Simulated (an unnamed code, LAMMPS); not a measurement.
**What do other settings change for amorphous 63GeO2-24PbO-13Al2O3 (mol %) (115 atoms)?**

Density of this cell: 4.91 g/cm³. The cell holds 115 atoms: 24 Ge, 9 Pb, 10 Al and 72 O. Cell: a = 11.937 Å, b = 11.937 Å, c = 11.937 Å, α = 90.0°, β = 90.0°, γ = 90.0°. 115 atoms (24 Ge, 9 Sr, 10 Al, 72 O) placed at random at 3.86 g/cm³, melted at 5000 K for 10 ps at fixed volume with the Morse and Coulomb pair potential with partial charges (Pedone, Malavasi, Menziani, Cormack and Segre, J. Phys. Chem. B 110, 11780 (2006)). Quenched from 5000 K to 300 K at 30 K/ps and fixed volume, held 10 ps at zero pressure, then minimised at fixed cell. Then Sr was replaced by Pb and the cell scaled by 1.008 (the potential has no terms for the new elements, so the cell is a start for a DFT relaxation).

Geometry: as in the input.

Reference run: Kohn-Sham DFT, PBE, PAW (set soft_2), plane waves (unnamed code), cutoff 420 eV, Γ point, fermi-dirac smearing of 0.025 eV.

```
r.m.s. force component                           : 0.8128 eV/Å
pressure                                         : 3.101 GPa
gap (highest filled to lowest empty level) : 1.319 eV
SCF cycles                                       : 10
time                                             : 62 s on 4 threads of Arm Neoverse V1, shared host
```

Q: Estimate how much each variant changes the results, and its time and memory.
- support functions medium
- functional PBEsol
- cutoff 350 eV
- functional LDA
- cutoff 300 eV
- accuracy high

Each row is set against the plane-wave reference (Kohn-Sham DFT, PBE, PAW (set soft_2), plane waves; r.m.s. force component 0.813 eV/Å). Energies are set beside the reference only for runs with its functional, potentials and electron count. The program adds a Pulay correction for the finite basis to its stress, so pressure follows the cutoff otherwise than in a code without one. Times are for 4 threads of Arm Neoverse V1, shared host. The reference's time includes ELF and grids, which some other runs skip.

```tsv
run	Δ force, r.m.s. (meV/Å)	share of r.m.s. force (%)	Δ energy (meV/atom)	Δ pressure (GPa)	Δ gap (eV)	cycles	time	host memory (GiB)
reference	-	-	-	-	-	10	62 s	2.6
support functions medium	5.32	0.654	-6.83	-0.0666	-1.0e-4	14	3.7 min	4.8
functional PBEsol	90.8	11.2	-	-3.85	-0.0233	11	54 s	2.7
cutoff 350 eV	17.0	2.10	55.7	0.114	-0.0023	11	43 s	2.2
functional LDA	195	24.0	-	-7.95	-0.0669	11	52 s	2.6
cutoff 300 eV	77.6	9.54	324	0.912	0.0086	11	36 s	1.9
accuracy high	0.013	0.0015	0	0	1.0e-4	13	62 s	2.9
```

Among the changes of functional, dispersion, potentials or spin set against this reference, functional LDA moves the forces most, by 195 meV/Å r.m.s. (24 %). Among numerical settings the force difference runs from 0.013 meV/Å (accuracy high) to 78 meV/Å (cutoff 300 eV). At 115 atoms the run with support functions medium takes roughly 3.6 times the time of plane waves (whose run also made extra analyses, so the like-for-like ratio is larger), in 14 SCF cycles against 10. In energy the support functions at preset levels lie below plane waves at 420 eV. Their grid holds more waves than that cutoff, so part of the difference is likely the reference's own basis error. 

[Logs are printed without paths, hosts, clocks, repeated set-up lines and the standing remarks that a program may print on its own settings, such as how far it seeks lower states.]

[Hosts, paths, dates, database ids (printed as entryN), source tags and the programs' standing remarks are cut or masked in the printed files.]
